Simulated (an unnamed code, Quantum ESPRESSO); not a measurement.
## CaZn (Pm-3m): what goes wrong in a phonon run

Wanted: the program's answer to mistakes in the inputs for CaZn (Pm-3m).

Main program and level: Quantum ESPRESSO 7.5; DFT PBEsol, scalar-relativistic, plane waves, GBRV ultrasoft pseudopotentials.

## 1. Starting point

Symmetry: Pm-3m, No. 221, cubic system. Conventional cell: a = 3.596 Å, b = 3.596 Å, c = 3.596 Å, α = 90.00°, β = 90.00°, γ = 90.00°. Nearest to Ca lie 8 Zn at 3.11 Å. Nearest to Zn lie 8 Ca at 3.11 Å. Farther neighbours are not listed.

## 2. Self-consistent run for the response

The response is built on this ground state, so it is converged far tighter than an energy would need. Occupations are smeared.

Input file scf.in:

```
&CONTROL
  calculation = 'scf'
  prefix      = 'x'
  outdir      = './tmp'
  pseudo_dir  = './pseudo'
  tprnfor     = .true.
  tstress     = .true.
/
&SYSTEM
  ibrav       = 0
  nat         = 2
  ntyp        = 2
  ecutwfc     = 45.0
  ecutrho     = 270.0
  occupations = 'smearing'
  smearing    = 'mv'
  degauss     = 0.02
/
&ELECTRONS
  conv_thr         = 1.0d-12
  mixing_beta      = 0.7
  electron_maxstep = 100
/
ATOMIC_SPECIES
 Ca     40.0780  Ca.upf
 Zn     65.3800  Zn.upf
CELL_PARAMETERS angstrom
     3.596141912    0.000000000    0.000000000
     0.000000000    3.596141912    0.000000000
     0.000000000    0.000000000    3.596141912
ATOMIC_POSITIONS crystal
 Ca     0.000000000   0.000000000   0.000000000
 Zn     0.500000000   0.500000000   0.500000000
K_POINTS automatic
 8 8 8 0 0 0
```

Launch:

```sh
$ OMP_NUM_THREADS=1 mpirun -n 4 pw.x -nk 4 -in scf.in > scf.out
```

Log:

```text
[banners, grids, parts of the stress and lines that vanish by symmetry left out]
Program PWSCF v.7.5
     Message from routine setup:
     using ibrav=0 with symmetry is DISCOURAGED, use correct ibrav instead
[...]
kinetic-energy cutoff     =      45.0000  Ry
     charge density cutoff     =     270.0000  Ry
     scf convergence threshold =      1.0E-12
[...]
Exchange-correlation= SLA  PW   PSX  PSC
                           (   1   4  10   8   0   0   0)
[...]
48 Sym. Ops., with inversion, found
[...]
number of k points=    35  Marzari-Vanderbilt smearing, width (Ry)=  0.0200
[...]
End of self-consistent calculation
[...]
the Fermi energy is     8.8157 ev
!    total energy              =    -536.11570154 Ry
[...]
convergence has been achieved in  12 iterations
[...]
atom    1 type  1   force =     0.00000000    0.00000000    0.00000000
     atom    2 type  2   force =     0.00000000    0.00000000    0.00000000
     Total force =     0.000000     Total SCF correction =     0.000000
[...]
total   stress  (Ry/bohr**3)                   (kbar)     P=        0.45
[...]
XML data file, charge density, pseudopotentials, collected wavefunctions

   JOB DONE.
```

Run time: 7.1 s. Hardware: 4 MPI ranks of Arm Neoverse V1, shared host.

Numbers from this step:

* volume per atom: 23.25 Å³
* pressure: 0.04500 GPa
* gap on the k-mesh: 0 eV

The cell stands at 0.045 GPa, close enough for phonons.

## 3. Zone-centre response

At q = 0 one unit cell holds all displacements; symmetry groups them into irreducible representations that are solved one by one. With smeared occupations no response to a homogeneous field can be asked.

Input file ph.in:

```
phonons
&INPUTPH
  prefix       = 'x'
  outdir       = './tmp'
  fildyn       = 'g.dyn'
  tr2_ph       = 1.0d-18
  alpha_mix(1) = 0.4
  nmix_ph      = 8
/
0.000000000 0.000000000 0.000000000
```

Launch:

```sh
$ OMP_NUM_THREADS=1 mpirun -n 4 ph.x -nk 4 -in ph.in > ph.out
```

Log:

```text
[banners, grids, parts of the stress and lines that vanish by symmetry left out]
[banner, memory and clock lines left out]
Program PHONON v.7.5

     ./tmp/x.save/

     IMPORTANT: XC functional enforced from input :
     Exchange-correlation= PBESOL
                           (   1   4  10   8   0   0   0)
     Any further DFT definition will be discarded
     Please, verify this is what you really want

     G-vector sticks info

     Check: negative core charge=   -0.000001
     Reading collected, re-writing distributed wavefunctions in ./tmp/

     Number and degeneracy of irreps per q-point
       N         xq(1)         xq(2)         xq(3)   N irreps
       1   0.000000000   0.000000000   0.000000000       2
        3   3

     Calculation of q =    0.0000000   0.0000000   0.0000000

     phonons

     bravais-lattice index     =            0
     lattice parameter (alat)  =       6.7957  a.u.
     unit-cell volume          =     313.8391 (a.u.)^3
     number of atoms/cell      =            2
     number of atomic types    =            2
     kinetic-energy cut-off    =      45.0000  Ry
     charge density cut-off    =     270.0000  Ry
     convergence threshold     =      1.0E-18
     beta                      =       0.4000
     number of iterations used =            8
     Exchange-correlation= PBESOL
                           (   1   4  10   8   0   0   0)

     celldm(1)=    6.79572  celldm(2)=    0.00000  celldm(3)=    0.00000
     celldm(4)=    0.00000  celldm(5)=    0.00000  celldm(6)=    0.00000

     crystal axes: (cart. coord. in units of alat)
               a(1) = (  1.0000  0.0000  0.0000 )
               a(2) = (  0.0000  1.0000  0.0000 )
               a(3) = (  0.0000  0.0000  1.0000 )

     reciprocal axes: (cart. coord. in units 2 pi/alat)
               b(1) = (  1.0000  0.0000  0.0000 )
               b(2) = (  0.0000  1.0000  0.0000 )
               b(3) = (  0.0000  0.0000  1.0000 )

     Atoms inside the unit cell:

     Cartesian axes

     site n.  atom      mass           positions (alat units)
        1  Ca     40.0780   tau(    1) = (    0.00000    0.00000    0.00000  )
        2  Zn     65.3800   tau(    2) = (    0.50000    0.50000    0.50000  )

     Computing dynamical matrix for
                    q = (   0.0000000   0.0000000   0.0000000 )

     49 Sym.Ops. (with q -> -q+G )

     G cutoff =  315.8460  (  23583 G-vectors)     FFT grid: ( 36, 36, 36)
     G cutoff =  210.5640  (  12893 G-vectors)  smooth grid: ( 30, 30, 30)

     number of k points=    35  Marzari-Vanderbilt smearing, width (Ry)=  0.0200
                       cart. coord. in units 2pi/alat
        k(    1) = (   0.0000000   0.0000000   0.0000000), wk =   0.0039062
        k(    2) = (   0.0000000   0.0000000   0.1250000), wk =   0.0234375
        k(    3) = (   0.0000000   0.0000000   0.2500000), wk =   0.0234375
        [... further k-points left out ...]

     PseudoPot. # 1 for Ca read from file:
     ./pseudo/Ca.upf
     Pseudo is Ultrasoft + core correction, Zval = 10.0
     Using radial grid of  845 points,  6 beta functions with:
                l(1) =   0
                l(2) =   0
                l(3) =   1
                l(4) =   1
                l(5) =   2
                l(6) =   2
     Q(r) pseudized with  8 coefficients,  rinner =    1.500   1.500   1.500
                                                       1.500   1.500

     PseudoPot. # 2 for Zn read from file:
     ./pseudo/Zn.upf
     Pseudo is Ultrasoft, Zval = 20.0
     Using radial grid of  943 points,  6 beta functions with:
                l(1) =   0
                l(2) =   0
                l(3) =   1
                l(4) =   1
                l(5) =   2
                l(6) =   2
     Q(r) pseudized with  8 coefficients,  rinner =    1.100   1.100   1.100
                                                       1.100   1.100

     Mode symmetry, O_h (m-3m)  point group:

     Atomic displacements:
     There are    2 irreducible representations

     Representation     1      3 modes -  To be done

     Representation     2      3 modes -  To be done

     Alpha used in Ewald sum =   2.6000

     Representation #   1 modes #   1   2   3

     Self-consistent Calculation
      thresh= 1.000E-02 alpha_mix =  0.400 |ddv_scf|^2 =  1.758E-05
      thresh= 4.193E-04 alpha_mix =  0.400 |ddv_scf|^2 =  1.964E-06
      thresh= 1.401E-04 alpha_mix =  0.400 |ddv_scf|^2 =  1.116E-07
      thresh= 3.341E-05 alpha_mix =  0.400 |ddv_scf|^2 =  1.958E-09
      thresh= 4.425E-06 alpha_mix =  0.400 |ddv_scf|^2 =  3.687E-11
      thresh= 6.072E-07 alpha_mix =  0.400 |ddv_scf|^2 =  4.650E-12
      thresh= 2.156E-07 alpha_mix =  0.400 |ddv_scf|^2 =  6.805E-14
      thresh= 2.609E-08 alpha_mix =  0.400 |ddv_scf|^2 =  3.961E-16
      thresh= 1.990E-09 alpha_mix =  0.400 |ddv_scf|^2 =  9.455E-17
      thresh= 9.724E-10 alpha_mix =  0.400 |ddv_scf|^2 =  2.953E-19

     End of self-consistent calculation

     Convergence has been achieved

     Representation #   2 modes #   4   5   6

     Self-consistent Calculation
      thresh= 1.000E-02 alpha_mix =  0.400 |ddv_scf|^2 =  1.850E-06
      thresh= 1.360E-04 alpha_mix =  0.400 |ddv_scf|^2 =  7.094E-08
      thresh= 2.663E-05 alpha_mix =  0.400 |ddv_scf|^2 =  2.009E-09
      thresh= 4.482E-06 alpha_mix =  0.400 |ddv_scf|^2 =  6.568E-11
      thresh= 8.104E-07 alpha_mix =  0.400 |ddv_scf|^2 =  1.623E-12
      thresh= 1.274E-07 alpha_mix =  0.400 |ddv_scf|^2 =  3.035E-13
      thresh= 5.509E-08 alpha_mix =  0.400 |ddv_scf|^2 =  1.832E-15
      thresh= 4.280E-09 alpha_mix =  0.400 |ddv_scf|^2 =  6.941E-18
      thresh= 2.635E-10 alpha_mix =  0.400 |ddv_scf|^2 =  5.751E-19

     End of self-consistent calculation

     Convergence has been achieved

     Number of q in the star =    1
     List of q in the star:
          1   0.000000000   0.000000000   0.000000000

     Diagonalizing the dynamical matrix

     q = (    0.000000000   0.000000000   0.000000000 )

 **************************************************************************
     freq (    1) =      -0.581758 [THz] =     -19.405345 [cm-1]
     freq (    2) =      -0.581758 [THz] =     -19.405345 [cm-1]
     freq (    3) =      -0.581758 [THz] =     -19.405345 [cm-1]
     freq (    4) =       5.096479 [THz] =     170.000228 [cm-1]
     freq (    5) =       5.096479 [THz] =     170.000228 [cm-1]
     freq (    6) =       5.096479 [THz] =     170.000228 [cm-1]
 **************************************************************************

     Mode symmetry, O_h (m-3m)  point group:

     freq (   1-   3) =        -19.4  [cm-1]   --> T_1u G_15  G_4- I
     freq (   4-   6) =        170.0  [cm-1]   --> T_1u G_15  G_4- I
```

The job ended after 97 s (4 MPI ranks).

Numbers from this step:

```yaml
largest_acoustic_frequency_at_the_zone_centre_before_the_sum_rule: -19.41 cm⁻¹
highest_optical_zone_centre_mode_no_lo_to_term: 170 cm⁻¹
lowest_optical_zone_centre_mode: 170 cm⁻¹
```

Optical modes; normalised displacements of the dynamical-matrix file. Modes at Γ, with each element's share of the kinetic energy:

```tsv
mode	frequency (cm⁻¹)	symmetry	Ca %	Zn %
1	170.0	T1u	63	37
2	170.0	T1u	63	37
3	170.0	T1u	63	37
```

Displacements in mode 1 (170.0 cm⁻¹), the largest set to 1:
```
Ca1  1.00  0.00  0.00
Zn2 -0.60  0.00  0.00
```

The acoustic modes at Γ come out as far as 19.4 cm⁻¹ from zero, where they should vanish, a sizeable error of basis and grid or of the response kernel of this functional.

## 4. Ground state: a misspelt card

A fault is put into the input on purpose.

scf.in, as its differences from that of step 2:

```diff
@@ -19,5 +19,5 @@
 &ELECTRONS
-  conv_thr         = 1.0d-12
+  conv_thr         = 1.0d-10
   mixing_beta      = 0.7
-  electron_maxstep = 100
+  electron_maxstep = 60
 /
@@ -30,3 +30,3 @@
      0.000000000    0.000000000    3.596141912
-ATOMIC_POSITIONS crystal
+ATOMIC_POSITION crystal
  Ca     0.000000000   0.000000000   0.000000000
```

Launch:

```sh
$ OMP_NUM_THREADS=1 mpirun -n 4 pw.x -nk 4 -in scf.in > scf.out
```

Log:

```text
[banner, memory and clock lines left out]
Program PWSCF v.7.5

Warning: card ATOMIC_POSITION CRYSTAL ignored
Warning: card  CA     0.000000000   0.000000000   0.000000000 ignored
Warning: card  ZN     0.500000000   0.500000000   0.500000000 ignored

 %%%%%%%%%%%%%%%%%%%%%%%%%%%%%%%%%%%%%%%%%%%%%%%%%%%%%%%%%%%%%%%%%%%%%%%%%%%%%%
     Error in routine pos_iosys (1):
     atomic position info missing
 %%%%%%%%%%%%%%%%%%%%%%%%%%%%%%%%%%%%%%%%%%%%%%%%%%%%%%%%%%%%%%%%%%%%%%%%%%%%%%

     stopping ...
[abort message of the MPI launcher left out]
[abort message of the MPI launcher left out]

```

Elapsed: 0.63 s, on 4 MPI ranks.

The program refused the input: “Error in routine pos_iosys (1): atomic position info missing”.

The fault: a misspelt card.

Card names are matched letter by letter.

## 5. Outcome

```yaml
a_misspelt_card_pw_x: refused: Error in routine pos_iosys (1): atomic position info missing
```

**Reading.** An error message ends the chain for a misspelt card.

[Host names and launcher messages were left out of these logs when they were recorded.]

[Logs are printed without paths, hosts, clocks, repeated set-up lines and the standing remarks that a program may print on its own settings, such as how far it seeks lower states.]

[Hosts, paths, dates, database ids (printed as entryN), source tags and the programs' standing remarks are cut or masked in the printed files.]
